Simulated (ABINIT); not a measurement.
# Mg2Si (Fm-3m): G0W0 with ABINIT, start to end

How does a plane-wave GW calculation on Mg2Si (Fm-3m) run from the first input to the gap?

Method: PBEsol and many-body steps on it, plane waves, in ABINIT 10.8.3.

## 1. The structure

The structure is cubic, space group Fm-3m (No. 225). The conventional cell has a = 6.350 Å, b = 6.350 Å, c = 6.350 Å, α = 90.00°, β = 90.00°, γ = 90.00°. Nearest to Mg lie 4 Si at 2.75 Å. Nearest to Si lie 8 Mg at 2.75 Å. Farther neighbours are not listed.

The cell and positions come from the Crystallography Open Database and are kept as given unless a step says otherwise.

## 2. Ground state

This step: ABINIT 10.8.3; DFT, PBEsol, plane waves, norm-conserving pseudopotentials.

The ground-state density comes first.

run.abi

```
acell 3*1.0 Angstrom
rprim 
  -0.000000000000 3.175000000000 3.175000000000
  3.175000000000 -0.000000000000 3.175000000000
  3.175000000000 3.175000000000 -0.000000000000
ntypat 2
znucl 12 14
natom 3
typat 1 1 2
xred 
  0.250000000000 0.250000000000 0.250000000000
  0.750000000000 0.750000000000 0.750000000000
  0.000000000000 0.000000000000 0.000000000000
pp_dirpath "pseudos"
pseudos "Mg.upf, Si.upf"
ecut 38
ngkpt 6 6 6
nshiftk 1
shiftk 0 0 0
kptopt 1
chksymbreak 0
nband 17
occopt 1
tolvrs 1e-10
nstep 60
prtwf 0
indata_prefix "in"
outdata_prefix "out"
tmpdata_prefix "tmp"
```

On the command line:

```bash
$ OMP_NUM_THREADS=1 mpirun -n 4 abinit run.abi > log
```

Numbers of over 12 decimals in the logs are rounded to 6 here.

The log of the run:

```text
.Version 10.8.3 of ABINIT. v10.8.2 released Aug 2026.

 Symmetries : space group Fm -3 m (#225); Bravais cF (face-center cubic)
================================================================================
 Values of the parameters that define the memory need of the present run
     intxc =       0    ionmov =       0      iscf =       7    lmnmax =       6
     lnmax =       6     mgfft =      48  mpssoang =       3    mqgrid =    3001
     natom =       3  nloc_mem =       1    nspden =       1   nspinor =       1
    nsppol =       1      nsym =      48    n1xccc =    2501    ntypat =       2
    occopt =       1   xclevel =       2
-    mband =          17        mffmem =           1         mkmem =           4
       mpw =        4852          nfft =      110592          nkpt =          16
================================================================================
  Rough estimation (10% accuracy) of disk space for files :
================================================================================

--------------------------------------------------------------------------------
------------- Echo of variables that govern the present computation ------------
--------------------------------------------------------------------------------
 -outvars: echo values of preprocessed input variables --------
            acell      1.8897261259E+00  1.8897261259E+00  1.8897261259E+00 Bohr

      chksymbreak           0
             ecut      3.80000000E+01 Hartree
-          fftalg         312

              ixc     -116133
              kpt      0.00000000E+00  0.00000000E+00  0.00000000E+00
                       1.66666667E-01  0.00000000E+00  0.00000000E+00
                       3.33333333E-01  0.00000000E+00  0.00000000E+00
                       5.00000000E-01  0.00000000E+00  0.00000000E+00
                       1.66666667E-01  1.66666667E-01  0.00000000E+00
                       3.33333333E-01  1.66666667E-01  0.00000000E+00
                       5.00000000E-01  1.66666667E-01  0.00000000E+00
                      -3.33333333E-01  1.66666667E-01  0.00000000E+00
                      -1.66666667E-01  1.66666667E-01  0.00000000E+00
   [... 5 further rows ...]
                      -3.33333333E-01  3.33333333E-01  1.66666667E-01
                      -3.33333333E-01  5.00000000E-01  1.66666667E-01
         kptrlatt        6    0    0      0    6    0      0    0    6
          kptrlen      5.09106738E+01
P           mkmem           4
            natom           3
            nband          17
            ngfft          48      48      48
             nkpt          16
            nstep          60
             nsym          48
           ntypat           2
              occ      2.000000  2.000000  2.000000  2.000000  2.000000  2.000000
                       2.000000  2.000000  2.000000  2.000000  2.000000  2.000000
                       0.000000  0.000000  0.000000  0.000000  0.000000
            prtwf           0
            rprim     -0.0000000000E+00  3.1750000000E+00  3.1750000000E+00
[...]
spgroup         225

           tolvrs      1.00000000E-10

             xred      2.5000000000E-01  2.5000000000E-01  2.5000000000E-01
[...]
znucl       12.00000   14.00000

================================================================================

 chkinp: Checking input parameters for consistency.

================================================================================
== DATASET  1 ==================================================================
-   mpi_nproc: 4, omp_nthreads: 1 (-1 if OMP is not activated)

--- !DatasetInfo
iteration_state: {dtset: 1, }
dimensions: {natom: 3, nkpt: 16, mband: 17, nsppol: 1, nspinor: 1, nspden: 1, mpw: 4852, }
cutoff_energies: {ecut:  38.0, pawecutdg:  -1.0, }
electrons: {nelect:   2.40000000E+01, charge:   0.00000000E+00, occopt:   1.00000000E+00, tsmear:   1.00000000E-02, }

 Real(R)+Recip(G) space primitive vectors, cartesian coordinates (Bohr,Bohr^-1):
 R(1)=  0.0000000  5.9998804  5.9998804  G(1)= -0.0833350  0.0833350  0.0833350
 R(2)=  5.9998804  0.0000000  5.9998804  G(2)=  0.0833350 -0.0833350  0.0833350
 R(3)=  5.9998804  5.9998804  0.0000000  G(3)=  0.0833350  0.0833350 -0.0833350
 Unit cell volume ucvol=  4.3197418E+02 bohr^3
 Angles (23,13,12)=  6.00000000E+01  6.00000000E+01  6.00000000E+01 degrees

 getcut: wavevector=  0.0000  0.0000  0.0000  ngfft=  48  48  48
         ecut(hartree)=     38.000   => boxcut(ratio)=   2.03858

--- Pseudopotential description ------------------------------------------------
- Mg Generated using ONCVPSP code by D. R. Hamann
- 12.00000  10.00000  180301                  znucl, zion, pspdat
12 -116133 1 -1 1510                          pspcod,pspxc,lmax,lloc,mmax
     nproj     2     2     0
  pspatm : epsatm=    9.18226799
         --- l  ekb(1:nproj) -->
[...]
pspatm: atomic psp has been read  and splines computed

- Si Generated using ONCVPSP code by D. R. Hamann
- 14.00000   4.00000  180301                  znucl, zion, pspdat
12 -116133 2 -1 1510                          pspcod,pspxc,lmax,lloc,mmax
     nproj     2     2     2
  pspatm : epsatm=    7.86468660
         --- l  ekb(1:nproj) -->
[...]
pspatm: atomic psp has been read  and splines computed

   6.29501342E+02                                ecore*ucvol(ha*bohr**3)
--------------------------------------------------------------------------------

_setup2: Arith. and geom. avg. npw (full set) are    4834.755    4834.745

================================================================================

--- !BeginCycle
iteration_state: {dtset: 1, }
solver: {iscf: 7, nstep: 60, nline: 4, wfoptalg: 0, }
tolerances: {tolvrs: 1.00E-10, }

     iter   Etot(hartree)      deltaE(h)  residm     vres2
 ETOT  1  -122.77397533372    -1.228E+02 2.413E-01 2.122E+02
 ETOT  2  -122.85838975783    -8.441E-02 4.897E-03 2.329E+00
 ETOT  3  -122.85865487314    -2.651E-04 7.822E-04 8.411E-02
 ETOT  4  -122.85866295869    -8.086E-06 3.728E-04 1.110E-02
 ETOT  5  -122.85866437765    -1.419E-06 8.233E-05 1.170E-03
 ETOT  6  -122.85866445034    -7.269E-08 2.176E-04 2.777E-05
 ETOT  7  -122.85866445167    -1.332E-09 3.638E-05 1.028E-07
 ETOT  8  -122.85866445170    -2.555E-11 8.426E-05 1.902E-09
 ETOT  9  -122.85866445169     7.262E-12 1.404E-05 2.258E-12

 At SCF step    9       vres2   =  2.26E-12 < tolvrs=  1.00E-10 =>converged.

 Cartesian components of stress tensor (hartree/bohr^3)
  sigma(1 1)=  4.11176041E-05  sigma(3 2)=  0.00000000E+00
  sigma(2 2)=  4.11176041E-05  sigma(3 1)=  0.00000000E+00
  sigma(3 3)=  4.11176041E-05  sigma(2 1)=  0.00000000E+00

--- !ResultsGS
iteration_state: {dtset: 1, }
comment   : Summary of ground state results
lattice_vectors:
- [ -0.0000000,   5.9998804,   5.9998804, ]
- [  5.9998804,  -0.0000000,   5.9998804, ]
- [  5.9998804,   5.9998804,  -0.0000000, ]
lattice_lengths: [   8.48511,    8.48511,    8.48511, ]
lattice_angles: [ 60.000,  60.000,  60.000, ] # degrees, (23, 13, 12)
lattice_volume:   4.3197418E+02
convergence: {deltae:  7.262E-12, res2:  2.258E-12, residm:  1.404E-05, diffor: null, }
etotal    :  -1.22858664E+02
entropy   :   0.00000000E+00
fermie    :   1.53005412E-01
cartesian_stress_tensor: # hartree/bohr^3
- [  4.11176041E-05,   0.00000000E+00,   0.00000000E+00, ]
- [  0.00000000E+00,   4.11176041E-05,   0.00000000E+00, ]
- [  0.00000000E+00,   0.00000000E+00,   4.11176041E-05, ]
pressure_GPa:  -1.2097E+00
xred      :
- [  2.5000E-01,   2.5000E-01,   2.5000E-01, Mg]
- [  7.5000E-01,   7.5000E-01,   7.5000E-01, Mg]
- [  0.0000E+00,   0.0000E+00,   0.0000E+00, Si]
cartesian_forces: # hartree/bohr
- [ -3.50611833E-31,  -4.67482444E-31,   8.18094276E-31, ]
- [  7.01223665E-31,  -1.16870611E-31,  -9.34964887E-31, ]
- [ -3.50611833E-31,   5.84353055E-31,   1.16870611E-31, ]
force_length_stats: {min:   6.91415858E-31, max:   1.17453510E-30, mean:   9.57103324E-31, }

 Integrated electronic density in atomic spheres:
 ------------------------------------------------
 Atom  Sphere_radius  Integrated_density
[...]
2        2.00000          8.29914757
    3        2.00000          1.73630171
================================================================================

 ----iterations are completed or convergence reached----

 Mean square residual over all n,k,spin=   11.201E-08; max=  14.041E-06
 reduced coordinates (array xred) for    3 atoms
       0.250000000000      0.250000000000      0.250000000000
       0.750000000000      0.750000000000      0.750000000000
       0.000000000000      0.000000000000      0.000000000000
 rms dE/dt=  4.4348E-30; max dE/dt=  1.0518E-29; dE/dt below (all hartree)
    1       0.000000000000     -0.000000000000      0.000000000000
    2       0.000000000000      0.000000000000     -0.000000000000
    3       0.000000000000      0.000000000000      0.000000000000

 cartesian coordinates (angstrom) at end:
    1      1.587500     1.587500     1.587500
    2      4.762500     4.762500     4.762500
    3      0.000000     0.000000     0.000000

 cartesian forces (hartree/bohr) at end:
    1     -0.000000    -0.000000     0.000000
    2      0.000000    -0.000000    -0.000000
    3     -0.000000     0.000000     0.000000
 frms,max,avg= 5.6453868E-31 9.3496489E-31   0.000E+00  0.000E+00  0.000E+00 h/b

 cartesian forces (eV/Angstrom) at end:
    1     -0.000000    -0.000000     0.000000
    2      0.000000    -0.000000    -0.000000
    3     -0.000000     0.000000     0.000000
 frms,max,avg= 2.9029746E-29 4.8077828E-29   0.000E+00  0.000E+00  0.000E+00 e/A
 length scales=  1.889726125908  1.889726125908  1.889726125908 bohr
              =  1.000000000000  1.000000000000  1.000000000000 angstroms
 prteigrs : about to open file out_EIG
 Fermi (or HOMO) energy (hartree) =   0.15301   Average Vxc (hartree)=  -0.33074
 Eigenvalues (hartree) for nkpt=  16  k points:
 kpt#   1, nband= 17, wtk=  0.00463, kpt=  0.0000  0.0000  0.0000 (reduced coord)
  -2.62712   -2.62700   -1.41310   -1.41310   -1.41310   -1.41256   -1.41256   -1.41256
  -0.18248    0.15301    0.15301    0.15301    0.21891    0.24613    0.24613    0.24613
   0.36072
 prteigrs : prtvol=0 or 1, do not print more k-points.

--- !EnergyTerms
iteration_state     : {dtset: 1, }
comment             : Components of total free energy in Hartree
kinetic             :  6.93069324672091E+01
hartree             :  4.61385663358134E+01
xc                  : -1.71236225166951E+01
Ewald energy        : -5.56922155105873E+01
psp_core            :  1.45726613863823E+00
local_psp           : -1.31308874150975E+02
non_local_psp       : -3.56367172150950E+01
total_energy        : -1.22858664451692E+02
total_energy_eV     : -3.34315457206036E+03
band_energy         : -2.73329295076803E+01

 Cartesian components of stress tensor (hartree/bohr^3)
  sigma(1 1)=  4.11176041E-05  sigma(3 2)=  0.00000000E+00
  sigma(2 2)=  4.11176041E-05  sigma(3 1)=  0.00000000E+00
  sigma(3 3)=  4.11176041E-05  sigma(2 1)=  0.00000000E+00

-Cartesian components of stress tensor (GPa)         [Pressure= -1.2097E+00 GPa]
- sigma(1 1)=  1.20972168E+00  sigma(3 2)=  0.00000000E+00
- sigma(2 2)=  1.20972168E+00  sigma(3 1)=  0.00000000E+00
- sigma(3 3)=  1.20972168E+00  sigma(2 1)=  0.00000000E+00

== END DATASET(S) ==============================================================
================================================================================

 -outvars: echo values of variables after computation  --------
           etotal     -1.2285866445E+02
            nband          17
             nkpt          16
          spgroup         225
 [... the other variables as echoed above ...]

 Calculation completed.
```

It took 9.3 s on 4 MPI ranks of Arm Neoverse V2, shared host; peak memory 0.38 GiB; 37 s of CPU time.

Numbers from this step:

- total energy: -3343.1546 eV
- gap: 0.1200 eV
- k of the valence top: 0, 0, 0
- k of the conduction bottom: 0.5, 0.5, 0
- least direct gap: 1.793 eV
- pressure: -1.210 GPa

The gap is indirect, with the least direct gap 1.67 eV higher.

The cutoff was set for levels, not for stress, so the pressure can be off by some GPa.

(Continued in part 2 of 3.)

[Paths, hosts, dates, memory and timing lines, banners, echoed tables and standing remarks are left out of the program output.]

[Logs are printed without paths, hosts, clocks, repeated set-up lines and the standing remarks that a program may print on its own settings, such as how far it seeks lower states.]

[Runs of the session that timed out or met a known fault of the program may be left out.]

[Hosts, paths, dates, database ids (printed as entryN), source tags and the programs' standing remarks are cut or masked in the printed files.]

[G0W0 gaps are taken among the corrected bands and points alone; a level outside them can change the order at an edge.]

[Where the unnamed code stands beside ABINIT at settings called matched, ABINIT's density can come from a denser mesh and the files from another edition; pairs whose starting gaps differed by over 0.03 eV were left out, so agreement reads better than it is.]
